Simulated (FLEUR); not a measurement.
**Collinear magnetic orders of TbHg with FLEUR**

A self-consistent run ends on one state, which hangs on the start. Several orders of TbHg are started in FLEUR and their energies compared.

Calculated with FLEUR MaX-R8.1; PBE with U = 6.7 eV, J = 0.7 eV on Tb f; all-electron FLAPW, Dirac cores, scalar-relativistic bands.

## Step 1: The structure

Symmetry: Pm-3m, No. 221, cubic system. Conventional cell: a = 3.678 Å, b = 3.678 Å, c = 3.678 Å, α = 90.00°, β = 90.00°, γ = 90.00°. Nearest to Tb lie 8 Hg at 3.19 Å. Nearest to Hg lie 8 Tb at 3.19 Å. Farther neighbours are not listed.

## Step 2: Order 1, typed as ferro +

The parallel start comes first: it shows whether parallel moments hold. A Hubbard U acts on the open shell, since semilocal functionals spread its electrons too much.

The file n_mmp_mat seeds the f occupations with whole cubic orbitals by Hund's first rule, so that the U acts from the first pass. inpgen writes inp.xml from crystal.txt; cutoffs, mixing, functional, smearing and local orbitals are then set in the file. The k list default-1 (kpts.xml, not shown) is a Γ-centred 6×6×6 mesh; where the ranks do not divide the number of points, some are split in two of half the weight.

Input file inp.xml:

```
<?xml version="1.0" encoding="UTF-8" standalone="no"?>
<fleurInput fleurInputVersion="0.39">
   <comment>
      TbHg
   </comment>
   <calculationSetup>
      <cutoffs Kmax="3.6" Gmax="10.8" GmaxXC="10.8" numbands="0"/>
      <scfLoop itmax="130" minDistance="0.0001" maxIterBroyd="15" imix="Anderson" alpha="0.05" precondParam="0.0" spinf="2.0" sdNocoIR="T"/>
      <coreElectrons ctail="T" frcor="F" kcrel="0" coretail_lmax="0"/>
      <xcFunctional name="pbe" relativisticCorrections="F"/>
      <magnetism jspins="2"/>
      <soc l_soc="F" theta="0.0" phi="0.0" spav="F"/>
      <expertModes spex="0" secvar="F"/>
      <geometryOptimization l_f="F" forcealpha="1.0" forcemix="BFGS" epsdisp="0.00001" epsforce="0.00001"/>
      <ldaU l_linMix="F" mixParam="0.05" spinf="1.0"/>
   </calculationSetup>
   <cell>
      <bzIntegration valenceElectrons="37.0" mode="hist" fermiSmearingEnergy="0.00183747">
         <kPointListSelection listName="default-1"/>
         <xi:include xmlns:xi="http://www.w3.org/2001/XInclude" href="kpts.xml"> </xi:include>
      </bzIntegration>
      <xi:include xmlns:xi="http://www.w3.org/2001/XInclude" href="sym.xml"> </xi:include>
      <bulkLattice scale="1.0">
         <bravaisMatrix>
            <row-1>    6.9504126862787992     0.0000000000000000     0.0000000000000000</row-1>
            <row-2>    0.0000000000000000     6.9504126862787992     0.0000000000000000</row-2>
            <row-3>    0.0000000000000000     0.0000000000000000     6.9504126862787992</row-3>
         </bravaisMatrix>
      </bulkLattice>
   </cell>
   <atomSpecies>
      <species name="Terbium (T6.001" element="Tb" atomicNumber="65">
         <mtSphere radius="2.8" gridPoints="925" logIncrement="0.014"/>
         <atomicCutoffs lmax="10" lnonsphr="8"/>
         <electronConfig flipSpins="F">
            <coreConfig>(1s1/2) (2s1/2) (2p1/2) (2p3/2) (3s1/2) (3p1/2) (3p3/2) (4s1/2) (3d3/2) (3d5/2) (4p1/2) (4p3/2) (4d3/2) (4d5/2)</coreConfig>
            <valenceConfig>(5s1/2) (5p1/2) (5p3/2) (6s1/2) (4f5/2) (4f7/2)</valenceConfig>
            <stateOccupation state="(4f5/2)" spinUp="3.0" spinDown="0.8571428571429"/>
            <stateOccupation state="(4f7/2)" spinUp="4.0" spinDown="1.1428571428571"/>
         </electronConfig>
         <energyParameters s="6" p="6" d="5" f="4"/>
         <ldaU l="3" U="6.7" J="0.7" l_amf="F"/>
         <lo type="SCLO" l="0" n="5" eDeriv="0"/>
         <lo type="SCLO" l="1" n="5" eDeriv="0"/>
      </species>
      <species name="Mercury (Hg)" element="Hg" atomicNumber="80">
         <mtSphere radius="2.8" gridPoints="925" logIncrement="0.015"/>
         <atomicCutoffs lmax="10" lnonsphr="8"/>
         <electronConfig flipSpins="F">
            <coreConfig>(1s1/2) (2s1/2) (2p1/2) (2p3/2) (3s1/2) (3p1/2) (3p3/2) (4s1/2) (3d3/2) (3d5/2) (4p1/2) (4p3/2) (5s1/2) (4d3/2) (4d5/2) (4f5/2) (4f7/2)</coreConfig>
            <valenceConfig>(5p1/2) (5p3/2) (6s1/2) (5d3/2) (5d5/2)</valenceConfig>
         </electronConfig>
         <energyParameters s="6" p="6" d="5" f="5"/>
         <lo type="SCLO" l="1" n="5" eDeriv="0"/>
      </species>
   </atomSpecies>
   <atomGroups>
      <atomGroup species="Terbium (T6.001">
         <relPos label="                   1">1.000/2.000 1.000/2.000 1.000/2.000</relPos>
         <force calculate="T" relaxXYZ="TTT"/>
      </atomGroup>
      <atomGroup species="Mercury (Hg)">
         <relPos label="                   2">.0000000000 .0000000000 .0000000000</relPos>
         <force calculate="T" relaxXYZ="TTT"/>
      </atomGroup>
   </atomGroups>
   <output dos="F" band="F" slice="F">
      <bandDOS minEnergy="-.5*Htr" maxEnergy="0.5*Htr" sigma="0.015" storeEVData="T"/>
      <plotting iplot="0" polar="F">
         <plot TwoD="T" vec1="  1.0  0.0  0.0" vec2="  0.0  1.0  0.0" vec3="  0.0  0.0  1.0" zero="  0.0  0.0  0.0" file="plot"/>
      </plotting>
      <moessbauerParams electricFieldGradient="F" isomerShift="F" coreHyperfine="F" valenceHyperfine="F"/>
   </output>
</fleurInput>
```

Input file crystal.txt:

```
TbHg
&input film=F cartesian=F /
3.67800000000  0.00000000000  0.00000000000
0.00000000000  3.67800000000  0.00000000000
0.00000000000  0.00000000000  3.67800000000
1.8897261246
1.0 1.0 1.0

2
65 0.50000000000  0.50000000000  0.50000000000 : 6.001
80 0.00000000000  0.00000000000  0.00000000000

&kpt div1=6 div2=6 div3=6 gamma=T /
```

Launch:

```sh
$ OMP_NUM_THREADS=1 inpgen -f crystal.txt > inpgen.log  # inp.xml is then edited as shown
$ OMP_NUM_THREADS=1 mpirun -n 4 fleur_MPI > fleur.log
```

What it wrote:

```text
Welcome to FLEUR        (www.flapw.de)
      MaX-Release 8.1          (www.max-centre.eu)

 ========== k-point set info ==========
 Selected k-point list: default-1
 k-point list type: mesh
 6 x 6 x 6
 Number of k points: 20

 ------------Calculation Setup---------------------------
 Number of MPI-tasks      :            4
 Number of PE/node        :            4
 Number of OMP-threads    :            1
 k-points in parallel     :            4
 pe's per k-point         :            1
 No of k-point loops      :            5
 Eigenvalue solver        :       lapack
 Number of basis functions:          292
 Approximate size of matrices (H+S) per k-point:         0.001 GB
 --------------------------------------------------------
 Iteration:     1   Distance:      37.10000759 me/bohr^3
 Iteration:     2   Distance:      33.13613836 me/bohr^3
 Iteration:     3   Distance:      32.54791899 me/bohr^3
 Iteration:     4   Distance:      25.55968333 me/bohr^3
 Iteration:     5   Distance:      27.45802226 me/bohr^3
 Iteration:     6   Distance:      24.30058636 me/bohr^3
 Iteration:     7   Distance:       3.67281708 me/bohr^3
 Iteration:     8   Distance:       2.76346564 me/bohr^3
 Iteration:     9   Distance:       1.25899677 me/bohr^3
 Iteration:    10   Distance:       0.56421276 me/bohr^3
 Iteration:    11   Distance:       0.17937280 me/bohr^3
 Iteration:    12   Distance:       0.17143588 me/bohr^3
 Iteration:    13   Distance:       0.19712618 me/bohr^3
 Iteration:    14   Distance:       0.15295922 me/bohr^3
 Iteration:    15   Distance:       0.15349046 me/bohr^3
 Iteration:    16   Distance:       0.14841870 me/bohr^3
 Iteration:    17   Distance:       0.07692942 me/bohr^3
 Iteration:    18   Distance:       0.01702685 me/bohr^3
 Iteration:    19   Distance:       0.01499942 me/bohr^3
 Iteration:    20   Distance:       0.01266358 me/bohr^3
 Iteration:    21   Distance:       0.00475713 me/bohr^3
 Iteration:    22   Distance:       0.00101214 me/bohr^3
 Iteration:    23   Distance:       0.00075857 me/bohr^3
 Iteration:    24   Distance:       0.00026296 me/bohr^3
 Iteration:    25   Distance:       0.00008069 me/bohr^3

 ********************************************************************
 Run finished successfully
 Stop message:
   all done
 ********************************************************************

--- out.xml (last complete iteration) ---
<iteration numberForCurrentRun="   25" overallNumber="   25">
         [... left out ...]
         <bandgap value="0.0029742506" units="eV"/>
         <sumValenceSingleParticleEnergies value="-12.6567798413" units="Htr"/>
         <FermiEnergy value="0.4153210989" units="Htr"/>
         <valenceDensity>
            <mtCharges spin="1">
               <mtCharge atomType="1" total="11.6855641" s="1.1032386" p="3.0109723" d="0.5918855" f="6.9768143"/>
               <mtCharge atomType="2" total="8.5877073" s="0.5107637" p="3.3244568" d="4.7410822" f="0.0089171"/>
            </mtCharges>
            <mtCharges spin="2">
               <mtCharge atomType="1" total="5.3586971" s="1.0928798" p="2.9714819" d="0.2809659" f="1.0108051"/>
               <mtCharge atomType="2" total="8.5587840" s="0.5307524" p="3.2970634" d="4.7255452" f="0.0038712"/>
            </mtCharges>
            <spinDependentCharge spin="1" total="21.8190807" interstitial="1.5458093" mtSpheres="20.2732714"/>
            <spinDependentCharge spin="2" total="15.1809193" interstitial="1.2634381" mtSpheres="13.9174812"/>
            <totalCharge value="37.0000000000"/>
         </valenceDensity>
         [... left out ...]
         <allElectronCharges>
            <spinDependentCharge spin="1" total="75.8190807" interstitial="1.5458464" mtSpheres="74.2732342"/>
            <spinDependentCharge spin="2" total="69.1809193" interstitial="1.2634760" mtSpheres="67.9174433"/>
            <totalCharge value="144.9999999843"/>
         </allElectronCharges>
         <magneticMomentsInMTSpheres units="muBohr">
            <globalMagMoment atomType="1" vec="0.00000   0.00000   6.32687"/>
            <localMagMoment atomType="1" vec="0.00000   0.00000   6.32687"/>
            <globalMagMoment atomType="2" vec="0.00000   0.00000   0.02892"/>
            <localMagMoment atomType="2" vec="0.00000   0.00000   0.02892"/>
         </magneticMomentsInMTSpheres>
         <moessbauerParams unitsHFF="kG" unitsIS="e/bohr^3" unitsEFG="Htr/bohr^2">
         </moessbauerParams>
         <totalEnergy value="   -31380.8973537809" units="Htr">
            <sumOfEigenvalues value="   -19308.4244671978">
               <coreElectrons value="-19295.7676873565"/>
               <valenceElectrons value="-12.6567798413"/>
            </sumOfEigenvalues>
            <densityCoulombPotentialIntegral value="-53988.7192486714"/>
            <densityEffectivePotentialIntegral value="-54814.3258985697"/>
            <chargeDenXCDenIntegral value="-631.1274553669"/>
            <FockExchangeEnergyValence value="0.0000000000"/>
            <FockExchangeEnergyCore value="0.0000000000"/>
            <atomTypeDependentContributions atomType="1">
               <electronNucleiInteractionDifferentMTs value="14403.8443798504"/>
               <MadelungTerm value="-34.1627808769"/>
            </atomTypeDependentContributions>
            <atomTypeDependentContributions atomType="2">
               <electronNucleiInteractionDifferentMTs value="24794.5493246059"/>
               <MadelungTerm value="-29.6302725457"/>
            </atomTypeDependentContributions>
            <dftUCorrection value="-0.8750524287"/>
            <tkbTimesEntropy value="0.0006055714"/>
            <freeEnergy value="-31380.8979593523"/>
            <extrapolationTo0K value="-31380.8976565666"/>
         </totalEnergy>
         <ldaUDensityMatrix>
            <densityMatrixFor spin="1" atomType="1" uIndex="1" l="3" U="6.70000000" J="0.70000000">
               (+0.99665,+0.00000) (+0.00000,+0.00000) (+0.00000,+0.00000) (+0.00000,+0.00000) (-0.00047,+0.00000) (+0.00000,+0.00000) (+0.00000,+0.00000)
               (+0.00000,+0.00000) (+0.99672,+0.00000) (+0.00000,+0.00000) (+0.00000,+0.00000) (+0.00000,+0.00000) (+0.00053,+0.00000) (+0.00000,+0.00000)
               (+0.00000,+0.00000) (+0.00000,+0.00000) (+0.99689,+0.00000) (+0.00000,+0.00000) (+0.00000,+0.00000) (+0.00000,+0.00000) (-0.00047,+0.00000)
               (+0.00000,+0.00000) (+0.00000,+0.00000) (+0.00000,+0.00000) (+0.99629,+0.00000) (+0.00000,+0.00000) (+0.00000,+0.00000) (+0.00000,+0.00000)
               (-0.00047,+0.00000) (+0.00000,+0.00000) (+0.00000,+0.00000) (+0.00000,+0.00000) (+0.99689,+0.00000) (+0.00000,+0.00000) (+0.00000,+0.00000)
               (+0.00000,+0.00000) (+0.00053,+0.00000) (+0.00000,+0.00000) (+0.00000,+0.00000) (+0.00000,+0.00000) (+0.99672,+0.00000) (+0.00000,+0.00000)
               (+0.00000,+0.00000) (+0.00000,+0.00000) (-0.00047,+0.00000) (+0.00000,+0.00000) (+0.00000,+0.00000) (+0.00000,+0.00000) (+0.99665,+0.00000)
            </densityMatrixFor>
            <densityMatrixFor spin="2" atomType="1" uIndex="1" l="3" U="6.70000000" J="0.70000000">
               (+0.00297,+0.00000) (+0.00000,+0.00000) (+0.00000,+0.00000) (+0.00000,+0.00000) (-0.00072,+0.00000) (+0.00000,+0.00000) (+0.00000,+0.00000)
               (+0.00000,+0.00000) (+0.49788,+0.00000) (+0.00000,+0.00000) (+0.00000,+0.00000) (+0.00000,+0.00000) (-0.49398,+0.00000) (+0.00000,+0.00000)
               (+0.00000,+0.00000) (+0.00000,+0.00000) (+0.00334,+0.00000) (+0.00000,+0.00000) (+0.00000,+0.00000) (+0.00000,+0.00000) (-0.00072,+0.00000)
               (+0.00000,+0.00000) (+0.00000,+0.00000) (+0.00000,+0.00000) (+0.00241,+0.00000) (+0.00000,+0.00000) (+0.00000,+0.00000) (+0.00000,+0.00000)
               (-0.00072,+0.00000) (+0.00000,+0.00000) (+0.00000,+0.00000) (+0.00000,+0.00000) (+0.00334,+0.00000) (+0.00000,+0.00000) (+0.00000,+0.00000)
               (+0.00000,+0.00000) (-0.49398,+0.00000) (+0.00000,+0.00000) (+0.00000,+0.00000) (+0.00000,+0.00000) (+0.49788,+0.00000) (+0.00000,+0.00000)
               (+0.00000,+0.00000) (+0.00000,+0.00000) (-0.00072,+0.00000) (+0.00000,+0.00000) (+0.00000,+0.00000) (+0.00000,+0.00000) (+0.00297,+0.00000)
            </densityMatrixFor>
         </ldaUDensityMatrix>
         <ldaUDensityMatrixConvergence>
            <distance spin="1" distance="0.000000"/>
            <distance spin="2" distance="0.000001"/>
         </ldaUDensityMatrixConvergence>
         <densityConvergence units="me/bohr^3">
            <chargeDensity spin="1" distance="0.0000498469"/>
            <chargeDensity spin="2" distance="0.0000395354"/>
            <overallChargeDensity distance="0.0000398158"/>
            <spinDensity distance="0.0000806859"/>
         </densityConvergence>
      </iteration>
```

Elapsed: 16 s, on 4 MPI ranks of Arm Neoverse V2, shared host; peak memory 0.24 GiB.

This step gave:

```yaml
free_energy: -853917.7351 eV
program_s_band_gap_on_this_mesh_in_a_metal_only_a_level_spacing: 0.002974 eV
magnetization: 6.638 μB
final_state: ferromagnetic
largest_moment: 6.327 μB
```

After 25 cycles the largest moment stands at 6.33 μB.

[end of part 1 of 3]

[Logs and program files are shortened in this print: banners, set-up blocks, solver, clock and traceback lines can be left out without a mark of their own.]

[Logs are printed without paths, hosts, clocks, repeated set-up lines and the standing remarks that a program may print on its own settings, such as how far it seeks lower states.]

[Hosts, paths, dates, database ids (printed as entryN), source tags and the programs' standing remarks are cut or masked in the printed files.]

[Where a cell is said to come from a database of computed structures, the database is the Materials Project.]
